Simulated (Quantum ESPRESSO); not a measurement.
# Grüneisen parameters and expansion of Be2C (Fm-3m), part 2 of 9

Aim: how the vibrations of Be2C shift with volume, and the expansion that follows.

Measurements to reproduce:
- heat capacity C_P per formula unit 43.3 J/mol/K near room temperature (given in “High-Throughput Prediction of Finite-Temperature Properties using the Quasi-Harmonic Approximation”, 2016, arXiv:1603.06924)

Quantum ESPRESSO 7.5; DFT LDA, scalar-relativistic, plane waves, GBRV ultrasoft pseudopotentials.

So far. Step 2 (A first coarse run): The start is under -8.5 GPa at this level and looks like an insulator or semiconductor on this mesh.

The database entry behind the starting cell differs from later determinations by our own check (0.1 to 0.3 % short, probably kX units), so it need not match the best structure at ambient conditions.

**3. Relaxation**

Phonons are second derivatives about a minimum, so cell and atoms are relaxed first, inside the symmetry of the start.

The input, relax.in:

```
&CONTROL
  calculation   = 'vc-relax'
  prefix        = 'x'
  outdir        = './tmp'
  pseudo_dir    = './pseudo'
  tprnfor       = .true.
  tstress       = .true.
  forc_conv_thr = 2.0d-05
  etot_conv_thr = 1.0d-07
  nstep         = 40
/
&SYSTEM
  ibrav       = 0
  nat         = 3
  ntyp        = 2
  ecutwfc     = 45.0
  ecutrho     = 270.0
  occupations = 'fixed'
  nbnd        = 8
/
&ELECTRONS
  conv_thr         = 1.0d-11
  mixing_beta      = 0.7
  electron_maxstep = 100
/
&IONS
/
&CELL
  press_conv_thr = 0.1
/
ATOMIC_SPECIES
 Be      9.0122  Be.upf
 C      12.0110  C.upf
CELL_PARAMETERS angstrom
     0.000000000    2.165000000    2.165000000
     2.165000000    0.000000000    2.165000000
     2.165000000    2.165000000    0.000000000
ATOMIC_POSITIONS crystal
 Be     0.250000000   0.250000000   0.250000000
 Be     0.750000000   0.750000000   0.750000000
 C      0.000000000   0.000000000   0.000000000
K_POINTS automatic
 12 12 12 0 0 0
```

Run with:

```bash
$ OMP_NUM_THREADS=1 mpirun -n 4 pw.x -nk 4 -in relax.in > relax.out
```

The program printed:

```text
[banner, memory and clock lines left out]
Program PWSCF v.7.5

     Message from routine setup:
     using ibrav=0 with symmetry is DISCOURAGED, use correct ibrav instead

     G-vector sticks info

     bravais-lattice index     =            0
     lattice parameter (alat)  =       5.7859  a.u.
     unit-cell volume          =     136.9621 (a.u.)^3
     number of atoms/cell      =            3
     number of atomic types    =            2
     number of electrons       =        12.00
     number of Kohn-Sham states=            8
     kinetic-energy cutoff     =      45.0000  Ry
     charge density cutoff     =     270.0000  Ry
     scf convergence threshold =      1.0E-11
     mixing beta               =       0.7000
     number of iterations used =            8  plain     mixing
     energy convergence thresh.=      1.0E-07
     force convergence thresh. =      2.0E-05
     press convergence thresh. =      1.0E-01
     Exchange-correlation= SLA  PZ   NOGX NOGC
                           (   1   1   0   0   0   0   0)
     nstep                     =           40

     celldm(1)=   5.785911  celldm(2)=   0.000000  celldm(3)=   0.000000
     celldm(4)=   0.000000  celldm(5)=   0.000000  celldm(6)=   0.000000

     crystal axes: (cart. coord. in units of alat)
               a(1) = (   0.000000   0.707107   0.707107 )
               a(2) = (   0.707107   0.000000   0.707107 )
               a(3) = (   0.707107   0.707107   0.000000 )

     reciprocal axes: (cart. coord. in units 2 pi/alat)
               b(1) = ( -0.707107  0.707107  0.707107 )
               b(2) = (  0.707107 -0.707107  0.707107 )
               b(3) = (  0.707107  0.707107 -0.707107 )

     PseudoPot. # 1 for Be read from file:
     ./pseudo/Be.upf
     Pseudo is Ultrasoft, Zval =  4.0
     Using radial grid of  769 points,  6 beta functions with:
                l(1) =   0
                l(2) =   0
                l(3) =   0
                l(4) =   1
                l(5) =   1
                l(6) =   2
     Q(r) pseudized with 10 coefficients,  rinner =    1.000   1.000   1.000
                                                       1.000   1.000

     PseudoPot. # 2 for C  read from file:
     ./pseudo/C.upf
     Pseudo is Ultrasoft + core correction, Zval =  4.0
     Using radial grid of  721 points,  4 beta functions with:
                l(1) =   0
                l(2) =   0
                l(3) =   1
                l(4) =   1
     Q(r) pseudized with  8 coefficients,  rinner =    1.100   1.100   1.100

     atomic species   valence    mass     pseudopotential
     Be                4.00     9.01220     Be( 1.00)
     C                 4.00    12.01100     C ( 1.00)

     48 Sym. Ops., with inversion, found

   Cartesian axes

     site n.     atom                  positions (alat units)
         1        Be     tau(   1) = (   0.3535534   0.3535534   0.3535534  )
         2        Be     tau(   2) = (   1.0606602   1.0606602   1.0606602  )
         3        C      tau(   3) = (   0.0000000   0.0000000   0.0000000  )

     number of k points=    72
                       cart. coord. in units 2pi/alat
        k(    1) = (   0.0000000   0.0000000   0.0000000), wk =   0.0011574
        k(    2) = (   0.0589256   0.0589256  -0.0589256), wk =   0.0092593
        k(    3) = (   0.1178511   0.1178511  -0.1178511), wk =   0.0092593
        k(    4) = (   0.1767767   0.1767767  -0.1767767), wk =   0.0092593
        k(    5) = (   0.2357023   0.2357023  -0.2357023), wk =   0.0092593
        k(    6) = (   0.2946278   0.2946278  -0.2946278), wk =   0.0092593
        k(    7) = (  -0.3535534  -0.3535534   0.3535534), wk =   0.0046296
        k(    8) = (   0.1178511   0.0000000  -0.0000000), wk =   0.0069444
        k(    9) = (   0.1767767   0.0589256  -0.0589256), wk =   0.0277778
        k(   10) = (   0.2357023   0.1178511  -0.1178511), wk =   0.0277778
        k(   11) = (   0.2946278   0.1767767  -0.1767767), wk =   0.0277778
        k(   12) = (   0.3535534   0.2357023  -0.2357023), wk =   0.0277778
        k(   13) = (  -0.2946278  -0.4124790   0.4124790), wk =   0.0277778
        k(   14) = (  -0.2357023  -0.3535534   0.3535534), wk =   0.0277778
        k(   15) = (  -0.1767767  -0.2946278   0.2946278), wk =   0.0277778
        k(   16) = (  -0.1178511  -0.2357023   0.2357023), wk =   0.0277778
[...]
Dense  grid:    10177 G-vectors     FFT dimensions: (  32,  32,  32)

     Smooth grid:     5601 G-vectors     FFT dimensions: (  25,  25,  25)

     Initial potential from superposition of free atoms

     starting charge      11.9997, renormalised to      12.0000
     Starting wfcs are   14 randomized atomic wfcs

     per-process dynamical memory:    18.1 Mb

     Self-consistent Calculation

     iteration #  1     ecut=    45.00 Ry     beta= 0.70
     Davidson diagonalization with overlap
     ethr =  1.00E-02,  avg # of iterations =  2.0

     total energy              =     -67.48113666 Ry
     estimated scf accuracy    <       0.27076708 Ry

     iteration #  2     ecut=    45.00 Ry     beta= 0.70
     Davidson diagonalization with overlap
     ethr =  2.26E-03,  avg # of iterations =  2.2

     total energy              =     -67.56530010 Ry
     estimated scf accuracy    <       0.10868860 Ry

     iteration #  3     ecut=    45.00 Ry     beta= 0.70
     Davidson diagonalization with overlap
     ethr =  9.06E-04,  avg # of iterations =  2.0

     total energy              =     -67.58079745 Ry
     estimated scf accuracy    <       0.00159674 Ry

     iteration #  4     ecut=    45.00 Ry     beta= 0.70
     Davidson diagonalization with overlap
     ethr =  1.33E-05,  avg # of iterations =  4.2

     total energy              =     -67.58140180 Ry
     estimated scf accuracy    <       0.00099971 Ry

     iteration #  5     ecut=    45.00 Ry     beta= 0.70
     Davidson diagonalization with overlap
     ethr =  8.33E-06,  avg # of iterations =  2.0

     total energy              =     -67.58149665 Ry
     estimated scf accuracy    <       0.00004229 Ry

     iteration #  6     ecut=    45.00 Ry     beta= 0.70
     Davidson diagonalization with overlap
     ethr =  3.52E-07,  avg # of iterations =  3.5

     total energy              =     -67.58151567 Ry
     estimated scf accuracy    <       0.00003354 Ry

     iteration #  7     ecut=    45.00 Ry     beta= 0.70
     Davidson diagonalization with overlap
     ethr =  2.79E-07,  avg # of iterations =  2.0

     total energy              =     -67.58152160 Ry
     estimated scf accuracy    <       0.00000006 Ry

     iteration #  8     ecut=    45.00 Ry     beta= 0.70
[...]
atomic species   valence    mass     pseudopotential
     Be                4.00     9.01220     Be( 1.00)
     C                 4.00    12.01100     C ( 1.00)

     48 Sym. Ops., with inversion, found

   Cartesian axes

     site n.     atom                  positions (alat units)
         1        Be     tau(   1) = (   0.3486120   0.3486120   0.3486120  )
         2        Be     tau(   2) = (   1.0458359   1.0458359   1.0458359  )
         3        C      tau(   3) = (   0.0000000  -0.0000000  -0.0000000  )

     number of k points=    72
                       cart. coord. in units 2pi/alat
[...]
k(   65) = (  -0.2390432  -0.4780865   0.7171297), wk =   0.0277778
        k(   66) = (  -0.1792824  -0.4183257   0.6573689), wk =   0.0555556
        k(   67) = (  -0.1195216  -0.3585649   0.5976081), wk =   0.0277778
        k(   68) = (  -0.1195216  -0.4780865   0.7171297), wk =   0.0277778
        k(   69) = (  -0.0597608  -0.4183257   0.6573689), wk =   0.0555556
        k(   70) = (  -0.0000000  -0.3585649   0.5976081), wk =   0.0277778
        k(   71) = (  -0.7171297   0.2390432  -0.0000000), wk =   0.0138889
        k(   72) = (  -0.7171297   0.3585649  -0.0000000), wk =   0.0069444

     Dense  grid:     9841 G-vectors     FFT dimensions: (  30,  30,  30)

     Smooth grid:     5329 G-vectors     FFT dimensions: (  25,  25,  25)

     Initial potential from superposition of free atoms

     starting charge      11.9997, renormalised to      12.0000
     Starting wfcs are   14 randomized atomic wfcs

     per-process dynamical memory:    24.4 Mb

     Self-consistent Calculation

[...]
total energy              =     -67.58313877 Ry
[...]
iteration #  6     ecut=    45.00 Ry     beta= 0.70
     Davidson diagonalization with overlap
     ethr =  6.19E-08,  avg # of iterations =  3.7

     total energy              =     -67.58314276 Ry
     estimated scf accuracy    <       0.00000469 Ry

     iteration #  7     ecut=    45.00 Ry     beta= 0.70
     Davidson diagonalization with overlap
     ethr =  3.91E-08,  avg # of iterations =  2.0

     total energy              =     -67.58314387 Ry
     estimated scf accuracy    <       0.00000006 Ry

     iteration #  8     ecut=    45.00 Ry     beta= 0.70
     Davidson diagonalization with overlap
     ethr =  4.73E-10,  avg # of iterations =  1.9

     total energy              =     -67.58314388 Ry
     estimated scf accuracy    <          9.2E-09 Ry

     iteration #  9     ecut=    45.00 Ry     beta= 0.70
     Davidson diagonalization with overlap
     ethr =  7.63E-11,  avg # of iterations =  2.0

     total energy              =     -67.58314388 Ry
     estimated scf accuracy    <          1.6E-09 Ry

     iteration # 10     ecut=    45.00 Ry     beta= 0.70
     Davidson diagonalization with overlap
     ethr =  1.32E-11,  avg # of iterations =  2.1

     total energy              =     -67.58314388 Ry
     estimated scf accuracy    <          9.8E-12 Ry

     iteration # 11     ecut=    45.00 Ry     beta= 0.70
     Davidson diagonalization with overlap
     ethr =  1.00E-13,  avg # of iterations =  4.7

     total energy              =     -67.58314388 Ry
     estimated scf accuracy    <          6.0E-11 Ry

     iteration # 12     ecut=    45.00 Ry     beta= 0.70
     Davidson diagonalization with overlap
     ethr =  1.00E-13,  avg # of iterations =  2.7

     total energy              =     -67.58314388 Ry
     estimated scf accuracy    <          8.9E-13 Ry

     iteration # 13     ecut=    45.00 Ry     beta= 0.70
     Davidson diagonalization with overlap
     ethr =  1.00E-13,  avg # of iterations =  1.0

     End of self-consistent calculation

          k = 0.0000 0.0000 0.0000 (   645 PWs)   bands (ev):

[...]
k = 0.1195-0.0000 0.0000 (   669 PWs)   bands (ev):

[...]
k = 0.2390-0.0000 0.0000 (   665 PWs)   bands (ev):

[...]
k = 0.0000-0.2390 0.2390 (   662 PWs)   bands (ev):

[...]
k = 0.4183 0.0598-0.0598 (   666 PWs)   bands (ev):

[...]
k = 0.4781 0.1195-0.1195 (   671 PWs)   bands (ev):

[...]
k = 0.0000-0.3586 0.3586 (   670 PWs)   bands (ev):

[...]
k = 0.4781-0.0000 0.0000 (   680 PWs)   bands (ev):

[...]
k = 0.5378 0.0598-0.0598 (   670 PWs)   bands (ev):

[...]
k = 0.5976 0.0000-0.0000 (   676 PWs)   bands (ev):

[...]
k = 0.2390 0.1195 0.0000 (   675 PWs)   bands (ev):

[...]
k = 0.2988 0.1793-0.0598 (   658 PWs)   bands (ev):

[...]
k = 0.3586 0.2390-0.1195 (   663 PWs)   bands (ev):

[...]
k = 0.3586 0.1195 0.0000 (   664 PWs)   bands (ev):

[...]
k = 0.4183 0.1793-0.0598 (   668 PWs)   bands (ev):

[...]
k = 0.0000-0.2390 0.3586 (   660 PWs)   bands (ev):

[...]
k = 0.4781 0.1195-0.0000 (   663 PWs)   bands (ev):

[...]
k = 0.0000-0.3586 0.4781 (   676 PWs)   bands (ev):

[...]
k =-0.0598-0.5378 0.6574 (   676 PWs)   bands (ev):

[...]
k =-0.0000-0.4781 0.5976 (   674 PWs)   bands (ev):

[...]
k =-0.7171 0.1195-0.0000 (   666 PWs)   bands (ev):

[...]
k =-0.2390-0.4781 0.7171 (   670 PWs)   bands (ev):

   -87.3766 -87.3607  -2.0936   3.8775   5.4497   6.8698  15.4084  17.6213

          k =-0.1793-0.4183 0.6574 (   671 PWs)   bands (ev):

   -87.3727 -87.3645  -1.4380   3.0400   5.1775   6.2183  15.7122  17.8862

          k =-0.1195-0.3586 0.5976 (   672 PWs)   bands (ev):

   -87.3686 -87.3686  -1.1132   2.6050   5.2146   5.8987  15.8064  17.7867

          k =-0.1195-0.4781 0.7171 (   676 PWs)   bands (ev):

   -87.3736 -87.3635  -1.2538   3.5873   4.9850   5.2400  14.6886  18.0737

          k =-0.0598-0.4183 0.6574 (   679 PWs)   bands (ev):

   -87.3706 -87.3665  -0.8959   3.3256   4.4872   5.0911  15.4617  18.9408

          k =-0.0000-0.3586 0.5976 (   676 PWs)   bands (ev):

   -87.3696 -87.3675  -0.9808   3.1584   4.4612   5.5201  15.9189  18.3982

          k =-0.7171 0.2390-0.0000 (   674 PWs)   bands (ev):

   -87.3725 -87.3646  -0.8682   3.8890   4.1669   4.8261  14.4494  18.2380

          k =-0.7171 0.3586-0.0000 (   684 PWs)   bands (ev):

   -87.3685 -87.3685  -0.7636   3.8154   4.3258   4.3258  16.1302  18.7817

     highest occupied, lowest unoccupied level (ev):    10.3364   11.5408

!    total energy              =     -67.58314388 Ry
     estimated scf accuracy    <          7.3E-14 Ry

     The total energy is the sum of the following terms:
     one-electron contribution =     -26.34144500 Ry
     hartree contribution      =      10.23377954 Ry
     xc contribution           =     -13.51526751 Ry
     ewald contribution        =     -37.96021091 Ry

     convergence has been achieved in  13 iterations

     Forces acting on atoms (cartesian axes, Ry/au):

     atom    1 type  1   force =    -0.00000000   -0.00000000   -0.00000000
     atom    2 type  1   force =     0.00000000    0.00000000    0.00000000
     atom    3 type  2   force =     0.00000000    0.00000000    0.00000000

     Total force =     0.000000     Total SCF correction =     0.000000

     Computing stress (Cartesian axis) and pressure

          total   stress  (Ry/bohr**3)                   (kbar)     P=       -0.56
  -0.00000380   0.00000000  -0.00000000           -0.56        0.00       -0.00
   0.00000000  -0.00000380  -0.00000000            0.00       -0.56       -0.00
  -0.00000000   0.00000000  -0.00000380           -0.00        0.00       -0.56

     XML data file, charge density, pseudopotentials, collected wavefunctions
```

Elapsed: 18 s, on 4 MPI ranks of Arm Neoverse N1, shared host; 73 s of CPU time.

The steps of the relaxation:

```
step  energy less that of the first step (eV)  largest force (eV/Å)  volume (Å³)
   1                                   0.0000                0.0000        20.30
   2                                  -0.0230                0.0000        19.42
   3                                  -0.0230                0.0000        19.46
   4                                  -0.0230                0.0000        19.46
   5                                  -0.0221                0.0000        19.46
```

```
conventional cell, symmetrised  before  after  change
                         a (Å)   4.330  4.269  -1.4 %
                         b (Å)   4.330  4.269  -1.4 %
                         c (Å)   4.330  4.269  -1.4 %
              volume (Å³/atom)    6.77   6.49  -4.1 %
```

Final coordinates:

```
Be C
1.0
     0.00000    2.13474    2.13474
     2.13474    0.00000    2.13474
     2.13474    2.13474    0.00000
Be C
2 1
Direct
  0.25000 0.25000 0.25000
  0.75000 0.75000 0.75000
  0.00000 0.00000 0.00000
```

Numbers from this step:

```
volume per atom   : 6.486 Å³
pressure          : -0.05600 GPa
gap on the k-mesh : 1.204 eV
```

After the last step pw.x solved the final cell once more on a basis chosen for it, which moves the energy without moving the atoms.

(Part 2 of 9 ends here.)

[Logs are printed without paths, hosts, clocks, repeated set-up lines and the standing remarks that a program may print on its own settings, such as how far it seeks lower states.]

[Hosts, paths, dates, database ids (printed as entryN), source tags and the programs' standing remarks are cut or masked in the printed files.]

[A step with changed settings may run another functional than the one named; its input shows which.]

[Of the runs on displaced cells, only some may be shown.]
